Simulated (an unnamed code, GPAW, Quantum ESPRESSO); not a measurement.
# Bands by layer and vacuum level of bilayer T-TaS2, part 9 of 9

Aim: the bands that angle-resolved photoemission would see on bilayer T-TaS2, and the vacuum level. The plain 1×1 cell leaves out the charge-density wave that the real sheet forms. Spin–orbit coupling is left out of the bands unless a step names it.

unnamed code, Quantum ESPRESSO 7.5 and GPAW 26.7.0; DFT, PBEsol, plane-wave PAW, default files, scalar-relativistic (the session's first sound run).

So far, work function, upper face (eV): step 3 (relaxation, PBEsol) 5.12; step 4 (bands by layer, PBEsol) 5.15; step 6 (Quantum ESPRESSO: planar potential) 5.15; step 9 (GPAW, plane waves, PBEsol, GPAW) 5.16.

## Step 10: GPAW with atomic orbitals (continued)

Level of this step: DFT, PBEsol, PAW datasets of GPAW, numerical atomic orbitals (LCAO), scalar-relativistic (GPAW).

From the Fermi level. Planar mean, electrostatic potential against z:

```
z (Å)  planar mean, electrostatic potential (eV)
  0.0                                       5.17
  0.5                                       5.17
  1.0                                       5.17
  1.5                                       5.17
  2.0                                       5.17
  2.5                                       5.17
  3.0                                       5.17
  3.5                                       5.17
  4.0                                       5.17
  4.5                                       5.17
  5.0                                       5.17
  5.5                                       5.15
  6.0                                       4.99
  6.5                                       4.11
  7.0                                     -0.165
  7.5                                      -13.9
  8.0                                      -11.5
  8.5                                      -8.04
  9.0                                      -19.2
  9.5                                      -17.7
 10.0                                      -7.52
 10.5                                      -13.6
 11.0                                      -11.5
 11.5                                      0.827
 12.0                                       3.79
 12.5                                       2.31
 13.0                                      -6.66
 13.5                                      -16.8
 14.0                                      -7.28
 14.5                                      -14.0
 15.0                                      -21.4
 15.5                                      -10.5
 16.0                                      -8.39
 16.5                                      -17.2
 17.0                                      -2.97
 17.5                                       3.47
 18.0                                       4.87
 18.5                                       5.13
 19.0                                       5.17
 19.5                                       5.17
 20.0                                       5.17
 20.5                                       5.17
 21.0                                       5.17
 21.5                                       5.17
 22.0                                       5.17
 22.5                                       5.17
 23.0                                       5.17
 23.5                                       5.17
 24.0                                       5.17
```

The DOS has structure finer than the step of the table below, so its rows give means over 0.5 eV, whole bins alone (the curve runs from -16.3 to 3.5 eV). Peaks (eV: height): -13.10: 8.39, -5.50: 6.19, -4.70: 6.2, -3.90: 9.09, -2.60: 6.63, 2.50: 4.60, 2.90: 5.25.

DOS against E, zero at the Fermi level; means over each step:

E (eV), DOS (states/eV/cell) and a bar:
```
    -16.0       0.00 
    -15.5       0.00 
    -15.0       0.36 #
    -14.5       1.03 ####
    -14.0       1.30 #####
    -13.5       4.47 #################
    -13.0       6.91 ##########################
    -12.5       1.94 #######
    -12.0       0.00 
    -11.5       0.00 
    -11.0       0.00 
    -10.5       0.00 
    -10.0       0.00 
     -9.5       0.00 
     -9.0       0.00 
     -8.5       0.00 
     -8.0       0.00 
     -7.5       0.01 
     -7.0       0.86 ###
     -6.5       2.12 ########
     -6.0       3.24 ############
     -5.5       5.04 ###################
     -5.0       4.62 ##################
     -4.5       4.20 ################
     -4.0       7.85 ##############################
     -3.5       5.61 #####################
     -3.0       3.70 ##############
     -2.5       5.22 ####################
     -2.0       3.47 #############
     -1.5       1.82 #######
     -1.0       1.16 ####
     -0.5       1.95 #######
      0.0       2.79 ###########
      0.5       2.30 #########
      1.0       2.94 ###########
      1.5       3.05 ############
      2.0       2.95 ###########
      2.5       3.72 ##############
      3.0       3.48 #############
```

Levels are drawn here with a half width of 0.08 eV, so heights of A(k,E) don't compare between steps with other widths.

## Step 11: The programs side by side

Each program ran the same cell and functional with its own potentials and basis. Levels are from each run's zero of energy. The LCAO run uses a double-zeta polarised basis, which isn't converged: its levels can miss those of plane waves by tenths of an eV or more, filled ones included.

```
                      quantity  unnamed    QE   GPAW  GPAW LCAO
work function, upper face (eV)    5.15   5.15   5.16       5.17
               level at K (eV)    1.38   1.38   1.37       1.40
               level at K (eV)    1.50   1.50   1.49       1.54
               level at K (eV)    1.72   1.73   1.71       1.73
               level at K (eV)    1.91   1.91   1.90       1.91
               level at Γ (eV)   -0.55  -0.56  -0.54      -0.49
               level at Γ (eV)    0.15   0.16   0.15       0.14
               level at Γ (eV)    0.18   0.18   0.17       0.14
               level at Γ (eV)    0.25   0.26   0.26       0.30
               level at M (eV)   -1.99  -2.00  -1.99      -2.00
               level at M (eV)   -1.75  -1.76  -1.75      -1.76
               level at M (eV)   -1.34  -1.34  -1.33      -1.35
               level at M (eV)   -0.97  -0.97  -0.96      -0.99
```

## Step 12: Results

| Property | Result |
| --- | --- |
| work function | 5.15 eV |

What this shows: The Fermi level of bilayer T-TaS2 lies 5.15 eV below the vacuum. At 21.2 eV the valence spectrum has its highest listed peaks within 10.8 eV at 0.3 eV (Ta 5d), 2.5 eV (S 3p), 3.8 eV (Ta 5d), 4.7 eV (Ta 5d) and 5.2 eV (Ta 5d). At 1486.7 eV the valence spectrum has its highest listed peaks within 13 eV at 0.3 eV (Ta 5d), 2.6 eV (S 3p), 3.8 eV (Ta 5d), 4.7 eV (Ta 5d) and 5.2 eV (Ta 5d), and the deeper S 3s line at 13.1 eV is higher still. The shell named is the one with most of the intensity, cross sections included, not always the one with most states there. In the main run, from 1486.7 eV towards hard X-rays the S 3s share grows by 8 points, as its cross section falls more slowly with photon energy than those of the shells it gains on. The plane-wave programs agree on the work function, upper face to 0.01 eV. Over the 12 levels in this table, those of QE differ from the unnamed code's by 0.003 eV on average and 0.007 eV at most, matching each to the nearest level within 0.3 eV. Over the 12 levels in this table, those of GPAW differ from the unnamed code's by 0.006 eV on average and 0.011 eV at most, matching each to the nearest level within 0.3 eV. Over the 12 levels in this table, those of GPAW LCAO differ from the unnamed code's by 0.024 eV on average and 0.062 eV at most, matching each to the nearest level within 0.3 eV. The run has no spin polarisation and ends without a clear gap; magnetic or distorted states weren't searched for. This material forms a charge-density wave below an ordering temperature, which the 1×1 cell can't hold. The in-plane lattice is the parent's, not this functional's own. Small or evenly spaced maxima in the DOS and spectra can be ripples of the k-mesh. Spin–orbit coupling is left out, which matters for the heavy atoms here.

Wall times in the study that this comes from, which may hold more runs than are used here (TaS2, 6 atoms), on shared hosts:

| program | run | level | k-mesh | cutoff | hardware | wall time |
| --- | --- | --- | --- | --- | --- | --- |
| unnamed code | SCF, states at listed k-points, fields at the nuclei and DOS | PBEsol | 12×12×1 | 420 eV | 8 threads of AMD EPYC 7B13 (Zen 3) | 3.7 s |

Each time is that of one step. Some steps read the files of earlier runs, which need not all be listed here.

[Logs are printed without paths, hosts, clocks, repeated set-up lines and the standing remarks that a program may print on its own settings, such as how far it seeks lower states.]

[Hosts, paths, dates, database ids (printed as entryN), source tags and the programs' standing remarks are cut or masked in the printed files.]

[Maps of the electrostatic potential energy from the unnamed code leave out the sawtooth potential of an applied field or a dipole correction, so their vacuum need not be flat; work functions include it.]
